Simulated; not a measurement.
# Charge state −1 of C_P in BP (F-43m), part 2 of 2

One charge state (−1) of a substitutional impurity in BP (F-43m), run in a cell of 54 host atoms with 1 P taken out and 1 C put in.

Plane-wave PAW DFT, r2SCAN; relaxation and single points of a defect supercell at fixed charge in a uniform background.

So far: Starting point; Relaxation, r2SCAN.

### Step 3. Levels and charges at this geometry

Level of this step: plane-wave PAW DFT, r2SCAN; single point of a charged defect supercell on the structure relaxed with r2SCAN; PAW set soft_1.

This run also reports how far each state near the gap is spread.

The input, qm1.point/input.yaml:

```yaml
crystal:
  checkpoint: "../qm1.relax.run"
  host: checkpoint
total_charge: -1
basis:
  ecutwfc: 500
  xc_grid: 2
hamiltonian:
  xc: r2scan
  pseudopotentials: { kind: paw, paw: { folder: soft_1 } }
kpoints:
  mp_grid: { grid: [2, 2, 2], shift: [0.5, 0.5, 0.5] }
scf:
  occupations: { method: fixed }
  max_iter: 100
output:
  forces: true
  eigenvalues: true
  charged_corrections:
    epsilon: 9.31
    static_epsilon: 9.42
    defect_position: [0.25, 0.583333, 0.583333]
  eigenstates: { localisation: true }
  populations: true
  band_densities: [{ bands: [v1, v1] }, { bands: [c1, c1] }]
  write_density: true
  write_potential: true
  volumetric_format: npy
checkpoint:
  read: "../qm1.relax.run"
  write: "../qm1.point.run"
  compress: false
  write_wavefunctions: false
  write_every: 100000
```

Command:

```sh
$ dft run input.yaml --threads 4 --pin off --max-ram 7536MiB --backend cpu --events-out ev --progress --plain --runs-dir out
```

Numbers of over 12 decimals in the logs are rounded to 6 here.

The log of the run:

```text
[...]
crystal.checkpoint: the structure is that of <dir>, a `relax` run, at its step 5: its result, under r2scan at a charge of -1 e; 54 atoms read, 0 with a starting moment; crystal.structure_sha256 for this input is
[...]
Crystal: 54 atoms, lattice volume = 630.129 Å³
Basis set: ecut = 500 eV, 16049 PW (Γ), exchange–correlation on 144×144×144 points (8 copies of the dense FFT grid, shifted against one another)
Bands: 162, of which v1, the nominal top of the filled ones, is band 108 counted from 1 (107 counted from 0)
Symmetry: 1 space group operations
[...]
k-points: 4 of 8 (time reversal used)
[...]
SCF iter   1: F=—  HF=-24231.427300 eV  |F-HF|=—  |Δ(HF+E_count)|=         —  Δρ=2.09e-6  dr2=3.07e-8  dr2_τ=5.65e-10  ethr=4.50e-11  ⟨swp⟩=3.0  Hψ=1529  notcnv=0
[...]
SCF iter   2: F=-24231.427300 eV  HF=-24231.427300 eV  |F-HF|=3.19e-9  |Δ(HF+E_count)|=   5.64e-9  Δρ=1.34e-6  dr2=1.30e-8  dr2_τ=1.67e-10  ethr=1.42e-11  ⟨swp⟩=8.0  Hψ=3199  notcnv=0
SCF 1 converged in 2 iterations: F = -24231.427300 eV  dr2 = 1.30e-8
[...]
SCF converged after 2 iterations
Free energy (F): -24231.427300 eV
[...]
Internal energy: -24231.427300 eV  (E = F + TS)
E sigma→0 (E₀):  -24231.427300 eV
Fermi energy:    8.903929 eV
[...]
--- Forces (eV/Å), atoms counted from 1 ---
  atom   1  B      0.00051736    -0.00014153     0.00058973
  atom   2  P     -0.00130226     0.00128343     0.00151725
  [... 1 atom left out ...]
  atom   4  P     -0.00427097     0.00022394    -0.00052553
  [... 1 atom left out ...]
  atom   6  P     -0.00137268    -0.00184452     0.00222338
  [... 3 atoms left out ...]
  atom  10  C     -0.01441227    -0.00311431     0.00473432
  [... 1 atom left out ...]
  atom  12  P     -0.00492896    -0.00250416     0.00081561
  [... 4 atoms left out ...]
  atom  17  B      0.01008417     0.00106468    -0.00229281
  [... 4 atoms left out ...]
  atom  22  P     -0.00264732     0.00216156    -0.00073323
  [... 5 atoms left out ...]
  atom  28  P     -0.00165135     0.00318713     0.00262637
  atom  29  B      0.00749840     0.00249245    -0.00202315
  [... 3 atoms left out ...]
  atom  33  B      0.00625963     0.00310546    -0.00458380
  [... 1 atom left out ...]
  atom  35  B      0.00742552    -0.00131419    -0.00442844
  [... 19 atoms left out ...]
  max |Σ_I F_I| component: 3.43e-3 eV/Å
--- Charged-cell corrections in eV (Makov–Payne, q = -1.000 e, ε = 9.310 of the electrons, 9.420 with the ions) ---
[...]
E_corr1          = +0.260537  (monopole, q²α_M/2εL)
  F Makov-Payne    = n/a  (the rows are of the electrons' constant alone; dft place-levels tells what screens the charge)
[...]
--- Band table (eV) ---
[...]
[... further k-points left out ...]
--- Löwdin populations: 54 sites ---
  site symbol       q [e]
     0      B      3.6415
     1      P      4.3120
  [... 1 atom left out ...]
     3      P      4.3558
  [... 1 atom left out ...]
     5      P      4.3557
  [... 3 atoms left out ...]
     9      C      4.3022
  [... 1 atom left out ...]
    11      P      4.3558
  [... 4 atoms left out ...]
    16      B      3.3939
  [... 4 atoms left out ...]
    21      P      4.3557
  [... 5 atoms left out ...]
    27      P      4.3557
    28      B      3.3942
  [... 3 atoms left out ...]
    32      B      3.3944
  [... 1 atom left out ...]
    34      B      3.3957
  [... 19 atoms left out ...]
  spilling = 0.007957 (of n_electrons = 216.000000)
--- Band densities, each state counted as filled ---
  window                                       electrons  max residual (eV)  cut levels
  bands: [v1, v1]                               2.000000             2.8e-9           0
  bands: [c1, c1]                               2.000000             2.4e-5           1
```

Run time: 27 s. Hardware: 4 threads of Arm Neoverse V1, shared host; peak memory 2.6 GiB.

From eigenstates.tsv, first k-point; energies on the run's zero. The participation number counts the atoms that a state is spread over, of 54; bands count from 0.

| spin | band | energy (eV) | occupation | participation | largest share on | share |
| --- | --- | --- | --- | --- | --- | --- |
| both | 102 | 7.586 | 2.00 | 46.6 | P12 | 0.04 |
| both | 103 | 7.949 | 2.00 | 51.5 | B35 | 0.03 |
| both | 104 | 7.950 | 2.00 | 51.5 | B35 | 0.03 |
| both | 105 | 8.131 | 2.00 | 50.7 | C10 | 0.03 |
| both | 106 | 8.902 | 2.00 | 52.0 | C10 | 0.03 |
| both | 107 | 8.904 | 2.00 | 52.0 | C10 | 0.03 |
| both | 108 | 10.898 | 0.00 | 52.8 | P20 | 0.02 |
| both | 109 | 10.898 | 0.00 | 52.8 | P42 | 0.02 |
| both | 110 | 10.911 | 0.00 | 52.8 | P24 | 0.02 |
| both | 111 | 11.216 | 0.00 | 50.5 | B37 | 0.03 |
| both | 112 | 11.256 | 0.00 | 49.4 | P42 | 0.03 |

Under r2SCAN at the first k-point of a 2×2×2 shifted mesh, the highest filled state is spread over 52 of 54 atoms, and the lowest empty one, 1.99 eV above it, is spread over 53 of 54 atoms.

Löwdin populations of the atoms near the centre, and their excess over far atoms of the same element, which can also hold differences between inequivalent host sites (the log counts sites from 0):

| atom | distance from the centre (Å) | electrons | excess |
| --- | --- | --- | --- |
| C10 | 0.01 | 4.302 | - |
| B29 | 1.73 | 3.394 | -0.244 |
| B35 | 1.73 | 3.396 | -0.242 |
| B33 | 1.73 | 3.394 | -0.244 |
| B17 | 1.73 | 3.394 | -0.244 |
| P22 | 3.16 | 4.356 | 0.041 |
| P6 | 3.16 | 4.356 | 0.041 |
| P28 | 3.16 | 4.356 | 0.041 |

Smooth density of the highest filled band in the ac plane at fractional y = 0.583, through the centre, with atoms of P and C within 0.45 Å of it.

Values in units of 1e-2 Å⁻³, 13 rows by 16 columns, each cell a mean:
```
0.1 0.4 0.9 0.6 0.1 0.0 0.2 0.6 0.6 0.1 0.0 0.1 0.5 0.7 0.3 0.1
0.4 0.1 0.1 0.3 0.9 0.6 0.1 0.1 0.2 0.4 0.5 0.1 0.1 0.2 0.4 0.9
1.3 0.2 0.0 0.3 1.6 1.5 0.4 0.0 0.1 0.5 1.1 0.4 0.1 0.0 0.4 1.6
1.1 0.7 0.3 0.2 0.5 1.1 0.6 0.3 0.2 0.1 0.5 0.6 0.3 0.2 0.1 0.5
0.2 0.9 1.5 2.2 0.5 0.2 0.7 1.1 0.9 0.2 0.1 0.3 0.7 0.8 0.3 0.1
0.1 0.2 0.5 1.2 2.5 0.7 0.1 0.4 0.5 0.2 0.3 0.1 0.1 0.3 0.2 0.3
0.7 0.1 0.0 0.3 2.1 1.8 0.3 0.0 0.1 0.8 1.3 0.4 0.0 0.0 0.4 1.3
0.8 0.2 0.1 0.1 0.7 1.4 0.7 0.2 0.1 0.3 0.9 0.6 0.2 0.1 0.1 0.7
0.3 0.6 0.7 0.3 0.1 0.2 0.7 1.1 0.7 0.1 0.1 0.4 0.7 0.8 0.2 0.1
0.1 0.3 0.6 0.4 0.1 0.1 0.1 0.6 0.7 0.1 0.1 0.1 0.4 0.7 0.2 0.1
0.6 0.1 0.1 0.2 0.9 0.8 0.2 0.1 0.2 0.7 0.8 0.2 0.0 0.1 0.5 1.3
1.0 0.2 0.0 0.1 0.6 1.0 0.4 0.1 0.1 0.4 1.0 0.5 0.1 0.0 0.2 1.1
0.5 0.5 0.5 0.2 0.1 0.4 0.5 0.4 0.2 0.1 0.3 0.5 0.4 0.3 0.1 0.2
```
Columns run along a (9.6 Å), rows up along c (9.6 Å). Atoms in or near the plane, at fractional coordinates: P at (0.25, 0.25), C at (0.25, 0.58), P at (0.25, 0.91), P at (0.58, 0.25), P at (0.58, 0.58), P at (0.58, 0.92), P at (0.92, 0.25), P at (0.92, 0.58), P at (0.92, 0.91).

Smooth density of the lowest empty band in the ac plane at fractional y = 0.583, through the centre, with atoms of P and C within 0.45 Å of it.

Ten steps, logarithmic in the rise over the least value, from '0' (0.36 × 1e-3 Å⁻³) to '9' (8.67 × 1e-3 Å⁻³), each cell a mean:
```
666677665556677765555677776
666788556666788646666688657
766789867876789967877789966
776678977887789987887789987
777667777787778876788888776
787665556787777666788877656
788754446888787656788887656
787654225788788765677788756
666545301466677765556677666
765456630245687546556788647
875556764335689866766789967
876555664445679987777789987
777655444566667777777777777
787765556777766666788877666
788777666888777666788888766
777778776777777766777788876
666677766666677666666678776
766788646655688557666788657
877789967776789967876799968
887789987887789987877789988
888778877788888876788778877
788777766788887755788877666
788777655788887755688887656
777777655677788765667788766
```
Columns run along a (9.6 Å), rows up along c (9.6 Å). Atoms in or near the plane, at fractional coordinates: P at (0.25, 0.25), C at (0.25, 0.58), P at (0.25, 0.91), P at (0.58, 0.25), P at (0.58, 0.58), P at (0.58, 0.92), P at (0.92, 0.25), P at (0.92, 0.58), P at (0.92, 0.91).

Valence density in the ac plane at fractional y = 0.583, through the centre, with atoms of P and C within 0.45 Å of it. It is the smooth field of the valence electrons, not physical close to the nuclei.

Ten even steps from '0' (0.1 e/Å³) to '9' (1.5 e/Å³), each cell a mean:
```
322353244322343244322343244
321243014321243014321243114
310023212310013212310013212
310001344310001344310001344
420000234310000134310000134
321000123310000023321000012
222111122321111122222111112
323333333322333333222333333
322358875323443244322343234
421248997321243014311233114
320014898410123213310013212
310001477310001344310001344
310000134310000134310000134
321000123321000123321000023
222111122222211122222111122
323333343323333333323333333
322343244322343244322353244
321233013311233014321243014
310013212310013213310013212
310001344310001344310001344
310000134310000134310000134
321000012321000013321000023
222111112222111122222111122
323333333223333333322333333
```
Columns run along a (9.6 Å), rows up along c (9.6 Å). Atoms in or near the plane, at fractional coordinates: P at (0.25, 0.25), C at (0.25, 0.58), P at (0.25, 0.91), P at (0.58, 0.25), P at (0.58, 0.58), P at (0.58, 0.92), P at (0.92, 0.25), P at (0.92, 0.58), P at (0.92, 0.91).

From the caveats of place-levels on the r2SCAN run of this state at a 2×2×2 shifted mesh, each cut to its opening words:

- charge −1: it parts from the run at its places by a charge that spreads by about 2.9 Å along one vector (1.4 Å or more is wide), by its potential at epsilon 9.31, taken [...]
- charge −1: its alignment with the host at atomic sites is doubtful: the mean over the far sites moves by -0.0886 eV from their farther parts to their nearer, more than [...]

### Step 4. Summary of results

| Property | Result |
| --- | --- |
| charge | −1 |
| total moment | none, the run has no spin polarisation |
| energy gained in the first finished relaxation of this state as set up | 3.16 eV, from the randomly displaced start |
| largest displacement from the ideal sites | 0.23 Å |
| neighbours of C10 | B 1.73, B 1.73, B 1.73, B 1.73, P 3.17, P 3.17, P 3.17, P 3.17, P 3.17, P 3.17, P 3.17, P 3.17, P 3.17, P 3.17 Å |
| move of C10 off its site | 0.00 Å |
| highest filled state at the first k-point | spread over 52 of 54 atoms |
| lowest empty state at the first k-point | 1.99 eV above it, spread over 53 of 54 atoms |

At charge −1 the cell relaxes by 3.16 eV from its start (a figure that depends in part on that start) in its first finished relaxation; after the last one (r2SCAN) atoms stand up to 0.23 Å from the ideal sites; at the first k-point the highest filled state is spread over 52 of 54 atoms and the lowest empty one lies 1.99 eV above it. place-levels (r2SCAN) holds charge −1 at 0 μB, and puts (0/−1) at -0.04 eV (with band filling) (no change of the lowest state) above the valence top, with a gap of 1.41 eV. The energy fell by 3.164 eV from the randomly displaced start; against the sites as typed, B17 ends farthest off, by 0.23 Å, once the mean shift is taken out. Against a neutral run at the same places, place-levels reads the difference in charge as wide (2.89 Å where it is widest against the cell, wide from 1.36 Å); the carrier so read can be that of either run. Limits: r2SCAN makes the gap too small and tends to spread out bound carriers.

[Logs are printed without paths, hosts, clocks, repeated set-up lines and the standing remarks that a program may print on its own settings, such as how far it seeks lower states.]

[Hosts, paths, dates, database ids (printed as entryN), source tags and the programs' standing remarks are cut or masked in the printed files.]

[A defect's name tells the site on which it was built; relaxed atoms can leave that site.]

[For some hosts the program warned that the k-mesh of the response run may be too coarse for force constants and the static dielectric constant; such warnings are not shown here.]
